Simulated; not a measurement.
## CdSe: what the settings do to the optical spectrum

How far do the settings move the optical read-outs of CdSe?

Method: DFT, PBE, plane-wave PAW, default files, scalar-relativistic, independent-particle optical response without local fields.

### 1. Set-up

The structure is cubic, space group F-43m (No. 216). The conventional cell has a = 6.141 Å, b = 6.141 Å, c = 6.141 Å, α = 90.00°, β = 90.00°, γ = 90.00°. Cd has 4 Se at 2.66 Å nearest. Nearest to Se lie 4 Cd at 2.66 Å. Farther neighbours and most contacts between anions are not listed.

### 2. Spectrum

With the density converged, the vertical transitions are summed over the zone.

input.yaml

```yaml
crystal:
  lattice:
    - [0.0, 3.0702711986, 3.0702711986]
    - [3.0702711986, 0.0, 3.0702711986]
    - [3.0702711986, 3.0702711986, 0.0]
  atoms:
    - { symbol: Cd, position: [0.0, 0.0, 0.0] }
    - { symbol: Se, position: [0.25, 0.25, 0.25] }
kpoints:
  mp_grid: { grid: [7, 7, 7] }
scf:
  occupations: { method: fixed }
hamiltonian:
  xc: pbe
  pseudopotentials: { kind: paw }
output:
  optics:
    e_range: [0, 14]
    de: 0.05
    sigma: 0.1
    nscf_kmesh: { grid: [6, 6, 6] }
    bands: { spectra_wanted_up_to: 14 }
```

Launch:

```bash
$ dft run input.yaml --threads 4 --pin off --max-ram 8192MiB --backend cpu --events-out ev --progress --plain --runs-dir out
```

Numbers of over 12 decimals in the logs are rounded to 6 here.

The program printed:

```text
[...]
Crystal: 2 atoms, lattice volume = 57.884 Å³
Basis set: ecut = 420 eV, 1139 PW (Γ)
Bands: 22, of which v1, the nominal top of the filled ones, is band 18 counted from 1 (17 counted from 0)
[...]
Space group: F-43m (ITA 216), of the structure as read, at distance tolerance 3.9e-5 Å
k-points: 20 of 343 (time reversal used)
[...]
preconditioner: auto → none  [insulator: Δε(μ)=0.536 eV  Ē_g=12.027 eV  n_scr=14 (ndim 8)  ℏωp=20.7 eV  f_vac=0.215  ε∞_Penn≈4.0]
[...]
SCF 1 converged in 8 iterations: F = -13724.788967 eV  dr2 = 5.18e-12
[...]
SCF converged after 8 iterations
Free energy (F): -13724.788967 eV
[...]
Fermi energy:    7.071907 eV
[...]
(head of the table of spectra)
# eps_inf(xx yy zz) = 8.300583 8.300583 8.300583
# eps_inf_bands = all
# eps_inf_summed_bands(xx yy zz) = 8.167446 8.167446 8.167446
# eps_inf_completed(xx yy zz) = 8.300583 8.300583 8.300583
# k_sum = mesh_cells
# eps2_relative_error = 0.0024
# eps_inf_relative_error = 0.0037
# f_sum_n_eff(xx yy zz) = 12.166929 12.166929 12.166929 of n_electrons = 36.000000
# f_sum_n_eff_momentum_only(xx yy zz) = 9.363095 9.363095 9.363095
# n_bands = 36
# n_bands_set_by = photon_energy
# valid_up_to_ev = 23.338657
# evaluated_top_ev = 128.550000
# all_electron_strengths = true
# band_completion = completed
# lanczos_steps = 8
# wanted_up_to_ev = 14.000000
# change_inside_cells = 0.0005 (estimated)
```

It took 21 s on 4 threads of Intel Xeon at 2.50GHz (Skylake/Cascade Lake), shared host; peak memory 0.62 GiB; 56 s of CPU time.

Numbers from this step:

```
electronic dielectric constant ε∞, mean over x, y and z (by symmetry where fewer were run)                                                          : 8.301
absorption onset, first axis (α over 10⁴ cm⁻¹, or the direct gap if that lies higher)                                                               : 0.6311 eV
main peak of Im epsilon, first axis                                                                                                                 : 5.144 eV
photocurrent from vertical transitions in a film 500 nm thick on a perfect mirror (two passes), AM1.5G, no front reflection, all carriers collected : 60.95 mA/cm²
least direct gap on the mesh                                                                                                                        : 0.5497 eV
bands summed                                                                                                                                        : 36
spectra valid up to                                                                                                                                 : 23.34 eV
program's estimate of the k-sum error in Im epsilon                                                                                                 : 0.24 %
electrons in the f-sum                                                                                                                              : 12.17
```

Im ε, any direction against photon energy; read off at these points:

```csv
photon energy (eV),"Im ε, any direction"
0.250,0
0.500,0.180
0.750,1.45
1.000,1.80
1.250,1.94
1.500,2.08
1.750,2.23
2.000,2.41
2.250,2.67
2.500,3.07
2.750,3.80
3.000,5.97
3.150,7.58
3.250,7.34
3.500,6.41
3.750,5.74
4.000,5.28
4.250,5.04
4.500,5.06
4.750,5.58
5.000,9.67
5.150,12.4
5.250,10.9
5.500,9.21
5.750,7.27
6.000,5.57
6.250,5.04
6.500,6.53
6.650,8.84
6.750,7.77
7.000,7.12
7.150,8.00
7.250,7.40
7.500,5.98
7.750,4.75
8.000,3.38
8.250,2.59
8.500,2.26
8.750,2.03
9.000,1.63
9.250,1.50
9.500,1.40
9.750,1.55
10.000,1.40
10.250,1.34
10.500,1.51
10.750,1.52
11.000,1.34
11.250,1.27
11.500,1.23
11.750,0.874
12.000,0.764
12.250,0.780
12.500,0.689
12.750,0.747
13.000,0.839
13.250,0.761
13.500,0.683
13.750,0.832
14.000,1.20
```

### 3. Scissors of 0.4 eV

The gap is opened by hand; the transitions move up and the static response falls.

Edit input.yaml of step 2 so:

```diff
@@ -20,2 +20,3 @@
     sigma: 0.1
+    scissors: 0.4
     nscf_kmesh: { grid: [6, 6, 6] }
```

The program printed:

```text
[...]
Crystal: 2 atoms, lattice volume = 57.884 Å³
Basis set: ecut = 420 eV, 1139 PW (Γ)
Bands: 22, of which v1, the nominal top of the filled ones, is band 18 counted from 1 (17 counted from 0)
[...]
k-points: 20 of 343 (time reversal used)
[...]
SCF 1 converged in 8 iterations: F = -13724.788967 eV  dr2 = 5.18e-12
[...]
SCF converged after 8 iterations
Free energy (F): -13724.788967 eV
[...]
Fermi energy:    7.071907 eV
[...]
(head of the table of spectra)
# eps_inf(xx yy zz) = 7.456097 7.456097 7.456097
# eps_inf_bands = all
# eps_inf_summed_bands(xx yy zz) = 7.324145 7.324145 7.324145
# eps_inf_completed(xx yy zz) = 7.456097 7.456097 7.456097
# k_sum = mesh_cells
# eps2_relative_error = 0.0023
# eps_inf_relative_error = 0.0037
# f_sum_n_eff(xx yy zz) = 12.166929 12.166929 12.166929 of n_electrons = 36.000000
# f_sum_n_eff_momentum_only(xx yy zz) = 9.363095 9.363095 9.363095
# n_bands = 36
# n_bands_set_by = photon_energy
# valid_up_to_ev = 23.738657
# evaluated_top_ev = 128.950000
# all_electron_strengths = true
# band_completion = completed
# lanczos_steps = 8
# wanted_up_to_ev = 14.000000
# change_inside_cells = 0.0005 (estimated)
```

Elapsed: 23 s, on 4 threads; peak memory 0.63 GiB; 62 s of CPU time.

Numbers from this step:

| Property | Result |
| --- | --- |
| electronic dielectric constant ε∞, mean over x, y and z (by symmetry where fewer were run) | 7.456 |
| absorption onset, first axis (α over 10⁴ cm⁻¹, or the direct gap if that lies higher) | 0.9755 eV |
| main peak of Im epsilon, first axis | 5.544 eV |
| photocurrent from vertical transitions in a film 500 nm thick on a perfect mirror (two passes), AM1.5G, no front reflection, all carriers collected | 48.76 mA/cm² |
| least direct gap on the mesh | 0.9497 eV |
| spectra valid up to | 23.74 eV |
| program's estimate of the k-sum error in Im epsilon | 0.23 % |

The runs together. Table of Im ε by photon energy; read off at these points:

```csv
photon energy (eV),base run,scissors of 0.4 eV
0.250,0,0
0.500,0.180,0
0.750,1.45,0.00130
1.000,1.80,0.758
1.250,1.94,1.63
1.500,2.08,1.87
1.750,2.23,2.00
2.000,2.41,2.14
2.250,2.67,2.29
2.500,3.07,2.50
2.750,3.80,2.81
3.000,5.97,3.30
3.150,7.58,3.80
3.250,7.34,4.34
3.500,6.41,7.34
3.750,5.74,6.93
4.000,5.28,6.11
4.250,5.04,5.53
4.500,5.06,5.16
4.750,5.58,5.01
5.000,9.67,5.18
5.150,12.4,5.58
5.250,10.9,6.29
5.500,9.21,12.1
5.550,8.97,12.4
5.750,7.27,9.62
6.000,5.57,8.57
6.250,5.04,6.66
6.500,6.53,5.23
6.650,8.84,5.04
6.750,7.77,5.09
7.000,7.12,8.72
7.050,7.45,8.84
7.150,8.00,7.77
7.250,7.40,7.23
7.500,5.98,7.84
7.750,4.75,6.67
8.000,3.38,5.51
8.250,2.59,4.26
8.500,2.26,2.93
8.750,2.03,2.43
9.000,1.63,2.23
9.250,1.50,1.80
9.500,1.40,1.59
9.750,1.55,1.44
10.000,1.40,1.47
10.250,1.34,1.51
10.500,1.51,1.36
10.750,1.52,1.38
11.000,1.34,1.59
11.250,1.27,1.45
11.500,1.23,1.27
11.750,0.874,1.31
12.000,0.764,1.09
12.250,0.780,0.803
12.500,0.689,0.775
12.750,0.747,0.733
13.000,0.839,0.697
13.250,0.761,0.782
13.500,0.683,0.836
13.750,0.832,0.706
14.000,1.20,0.724
```

ε∞ goes from 8.30 to 7.46, the least direct gap goes from 0.550 to 0.950 eV, the onset goes from 0.631 to 0.976 eV and the main peak goes from 5.14 to 5.54 eV, at about the same cost.

### 4. Scissors of 0.8 eV

Edit input.yaml of step 3 so:

```diff
@@ -20,3 +20,3 @@
     sigma: 0.1
-    scissors: 0.4
+    scissors: 0.8
     nscf_kmesh: { grid: [6, 6, 6] }
```

The program printed:

```text
[...]
Crystal: 2 atoms, lattice volume = 57.884 Å³
Basis set: ecut = 420 eV, 1139 PW (Γ)
Bands: 22, of which v1, the nominal top of the filled ones, is band 18 counted from 1 (17 counted from 0)
[...]
k-points: 20 of 343 (time reversal used)
[...]
SCF 1 converged in 8 iterations: F = -13724.788967 eV  dr2 = 5.18e-12
[...]
SCF converged after 8 iterations
Free energy (F): -13724.788967 eV
[...]
Fermi energy:    7.071907 eV
[...]
(head of the table of spectra)
# eps_inf(xx yy zz) = 6.857234 6.857234 6.857234
# eps_inf_bands = all
# eps_inf_summed_bands(xx yy zz) = 6.720084 6.720084 6.720084
# eps_inf_completed(xx yy zz) = 6.857234 6.857234 6.857234
# k_sum = mesh_cells
# eps2_relative_error = 0.0023
# eps_inf_relative_error = 0.0038
# f_sum_n_eff(xx yy zz) = 11.894198 11.894198 11.894198 of n_electrons = 36.000000
# f_sum_n_eff_momentum_only(xx yy zz) = 9.218132 9.218132 9.218132
# n_bands = 35
# n_bands_set_by = photon_energy
# valid_up_to_ev = 22.284267
# evaluated_top_ev = 127.400000
# all_electron_strengths = true
# band_completion = completed
# lanczos_steps = 8
# wanted_up_to_ev = 14.000000
# change_inside_cells = 0.0008 (estimated)
```

The job ended after 21 s (4 threads; peak memory 0.63 GiB; 62 s of CPU time).

This step gave:

| Item | Value |
| --- | --- |
| electronic dielectric constant ε∞, mean over x, y and z (by symmetry where fewer were run) | 6.857 |
| absorption onset, first axis (α over 10⁴ cm⁻¹, or the direct gap if that lies higher) | 1.350 eV |
| main peak of Im epsilon, first axis | 5.944 eV |
| photocurrent from vertical transitions in a film 500 nm thick on a perfect mirror (two passes), AM1.5G, no front reflection, all carriers collected | 33.81 mA/cm² |
| least direct gap on the mesh | 1.350 eV |
| bands summed | 35 |
| spectra valid up to | 22.28 eV |
| electrons in the f-sum | 11.89 |

The runs together. The Im ε by photon energy; read off at these points:

```csv
photon energy (eV),base run,scissors of 0.8 eV
0.250,0,0
0.500,0.180,0
0.750,1.45,0
1.000,1.80,0
1.250,1.94,0.0527
1.500,2.08,1.29
1.750,2.23,1.75
2.000,2.41,1.92
2.250,2.67,2.05
2.500,3.07,2.20
2.750,3.80,2.36
3.000,5.97,2.61
3.150,7.58,2.81
3.250,7.34,2.97
3.500,6.41,3.61
3.750,5.74,5.26
4.000,5.28,7.52
4.250,5.04,6.57
4.500,5.06,5.85
4.750,5.58,5.36
5.000,9.67,5.07
5.150,12.4,5.01
5.250,10.9,5.03
5.500,9.21,5.40
5.750,7.27,8.26
5.950,5.89,12.4
6.000,5.57,11.9
6.250,5.04,9.30
6.500,6.53,7.64
6.650,8.84,6.66
6.750,7.77,5.89
7.000,7.12,5.07
7.150,8.00,5.09
7.250,7.40,5.68
7.450,6.19,8.84
7.500,5.98,8.31
7.750,4.75,7.00
8.000,3.38,7.81
8.250,2.59,6.19
8.500,2.26,5.00
8.750,2.03,3.69
9.000,1.63,2.68
9.250,1.50,2.30
9.500,1.40,2.14
9.750,1.55,1.67
10.000,1.40,1.54
10.250,1.34,1.40
10.500,1.51,1.55
10.750,1.52,1.43
11.000,1.34,1.35
11.250,1.27,1.46
11.500,1.23,1.56
11.750,0.874,1.38
12.000,0.764,1.25
12.250,0.780,1.28
12.500,0.689,0.933
12.750,0.747,0.770
13.000,0.839,0.789
13.250,0.761,0.695
13.500,0.683,0.729
13.750,0.832,0.823
14.000,1.20,0.791
```

ε∞ goes from 8.30 to 6.86, the least direct gap goes from 0.550 to 1.35 eV, the onset goes from 0.631 to 1.35 eV and the main peak goes from 5.14 to 5.94 eV, at about the same cost.

### 5. Scissors of 1.2 eV

Edit input.yaml of step 4 so:

```diff
@@ -20,3 +20,3 @@
     sigma: 0.1
-    scissors: 0.8
+    scissors: 1.2
     nscf_kmesh: { grid: [6, 6, 6] }
```

The program printed:

```text
[...]
Crystal: 2 atoms, lattice volume = 57.884 Å³
Basis set: ecut = 420 eV, 1139 PW (Γ)
Bands: 22, of which v1, the nominal top of the filled ones, is band 18 counted from 1 (17 counted from 0)
[...]
k-points: 20 of 343 (time reversal used)
[...]
SCF 1 converged in 8 iterations: F = -13724.788967 eV  dr2 = 5.18e-12
[...]
SCF converged after 8 iterations
Free energy (F): -13724.788967 eV
[...]
Fermi energy:    7.071907 eV
[...]
(head of the table of spectra)
# eps_inf(xx yy zz) = 6.391329 6.391329 6.391329
# eps_inf_bands = all
# eps_inf_summed_bands(xx yy zz) = 6.255401 6.255401 6.255401
# eps_inf_completed(xx yy zz) = 6.391329 6.391329 6.391329
# k_sum = mesh_cells
# eps2_relative_error = 0.0023
# eps_inf_relative_error = 0.0038
# f_sum_n_eff(xx yy zz) = 11.894198 11.894198 11.894198 of n_electrons = 36.000000
# f_sum_n_eff_momentum_only(xx yy zz) = 9.218132 9.218132 9.218132
# n_bands = 35
# n_bands_set_by = photon_energy
# valid_up_to_ev = 22.684267
# evaluated_top_ev = 127.800000
# all_electron_strengths = true
# band_completion = completed
# lanczos_steps = 8
# wanted_up_to_ev = 14.000000
# change_inside_cells = 0.0007 (estimated)
```

The job ended after 19 s (4 threads; peak memory 0.63 GiB; 63 s of CPU time).

Read-outs, printed or worked out from the files:

| Item | Value |
| --- | --- |
| electronic dielectric constant ε∞, mean over x, y and z (by symmetry where fewer were run) | 6.391 |
| absorption onset, first axis (α over 10⁴ cm⁻¹, or the direct gap if that lies higher) | 1.750 eV |
| main peak of Im epsilon, first axis | 6.344 eV |
| photocurrent from vertical transitions in a film 500 nm thick on a perfect mirror (two passes), AM1.5G, no front reflection, all carriers collected | 20.70 mA/cm² |
| least direct gap on the mesh | 1.750 eV |
| spectra valid up to | 22.68 eV |

The runs together. The Im ε by photon energy; read off at these points:

```csv
photon energy (eV),base run,scissors of 1.2 eV
0.250,0,0
0.500,0.180,0
0.750,1.45,0
1.000,1.80,0
1.250,1.94,0
1.500,2.08,1.1e-4
1.750,2.23,0.430
2.000,2.41,1.55
2.250,2.67,1.83
2.500,3.07,1.97
2.750,3.80,2.11
3.000,5.97,2.26
3.150,7.58,2.36
3.250,7.34,2.45
3.500,6.41,2.73
3.750,5.74,3.18
4.000,5.28,4.04
4.250,5.04,6.75
4.500,5.06,7.13
4.750,5.58,6.26
5.000,9.67,5.63
5.150,12.4,5.36
5.250,10.9,5.22
5.500,9.21,5.02
5.750,7.27,5.11
6.000,5.57,5.84
6.250,5.04,11.1
6.350,5.09,12.4
6.500,6.53,10.1
6.650,8.84,9.30
6.750,7.77,8.97
7.000,7.12,6.97
7.150,8.00,5.89
7.250,7.40,5.37
7.500,5.98,5.03
7.750,4.75,7.75
7.850,4.26,8.84
8.000,3.38,7.45
8.250,2.59,7.45
8.500,2.26,6.99
8.750,2.03,5.76
9.000,1.63,4.51
9.250,1.50,3.12
9.500,1.40,2.50
9.750,1.55,2.24
10.000,1.40,1.90
10.250,1.34,1.61
10.500,1.51,1.47
10.750,1.52,1.43
11.000,1.34,1.53
11.250,1.27,1.37
11.500,1.23,1.35
11.750,0.874,1.56
12.000,0.764,1.48
12.250,0.780,1.30
12.500,0.689,1.29
12.750,0.747,1.17
13.000,0.839,0.832
13.250,0.761,0.766
13.500,0.683,0.760
13.750,0.832,0.690
14.000,1.20,0.765
```

ε∞ goes from 8.30 to 6.39, the least direct gap goes from 0.550 to 1.75 eV, the onset goes from 0.631 to 1.75 eV and the main peak goes from 5.14 to 6.34 eV, at about the same cost.

### 6. Scissors of 1.6 eV

A scissors shift moves all empty bands up rigidly, as a cheap stand-in for the quasiparticle correction.

Edit input.yaml of step 5 so:

```diff
@@ -20,3 +20,3 @@
     sigma: 0.1
-    scissors: 1.2
+    scissors: 1.6
     nscf_kmesh: { grid: [6, 6, 6] }
```

The program printed:

```text
[...]
Crystal: 2 atoms, lattice volume = 57.884 Å³
Basis set: ecut = 420 eV, 1139 PW (Γ)
Bands: 22, of which v1, the nominal top of the filled ones, is band 18 counted from 1 (17 counted from 0)
[...]
k-points: 20 of 343 (time reversal used)
[...]
SCF 1 converged in 8 iterations: F = -13724.788967 eV  dr2 = 5.18e-12
[...]
SCF converged after 8 iterations
Free energy (F): -13724.788967 eV
[...]
Fermi energy:    7.071907 eV
[...]
(head of the table of spectra)
# eps_inf(xx yy zz) = 6.011641 6.011641 6.011641
# eps_inf_bands = all
# eps_inf_summed_bands(xx yy zz) = 5.869158 5.869158 5.869158
# eps_inf_completed(xx yy zz) = 6.011641 6.011641 6.011641
# k_sum = mesh_cells
# eps2_relative_error = 0.0023
# eps_inf_relative_error = 0.0038
# f_sum_n_eff(xx yy zz) = 11.584436 11.584436 11.584436 of n_electrons = 36.000000
# f_sum_n_eff_momentum_only(xx yy zz) = 9.050432 9.050432 9.050432
# n_bands = 34
# n_bands_set_by = photon_energy
# valid_up_to_ev = 23.084267
# evaluated_top_ev = 127.850000
# all_electron_strengths = true
# band_completion = completed
# lanczos_steps = 8
# wanted_up_to_ev = 14.000000
# change_inside_cells = 0.0010 (estimated)
```

The job ended after 18 s (4 threads; peak memory 0.63 GiB).

This step gave:

```
electronic dielectric constant ε∞, mean over x, y and z (by symmetry where fewer were run)                                                          : 6.012
absorption onset, first axis (α over 10⁴ cm⁻¹, or the direct gap if that lies higher)                                                               : 2.150 eV
main peak of Im epsilon, first axis                                                                                                                 : 6.744 eV
photocurrent from vertical transitions in a film 500 nm thick on a perfect mirror (two passes), AM1.5G, no front reflection, all carriers collected : 11.39 mA/cm²
least direct gap on the mesh                                                                                                                        : 2.150 eV
bands summed                                                                                                                                        : 34
spectra valid up to                                                                                                                                 : 23.08 eV
electrons in the f-sum                                                                                                                              : 11.58
```

(Continued in part 2 of 2.)

[Logs are printed without paths, hosts, clocks, repeated set-up lines and the standing remarks that a program may print on its own settings, such as how far it seeks lower states.]

[Hosts, paths, dates, database ids (printed as entryN), source tags and the programs' standing remarks are cut or masked in the printed files.]
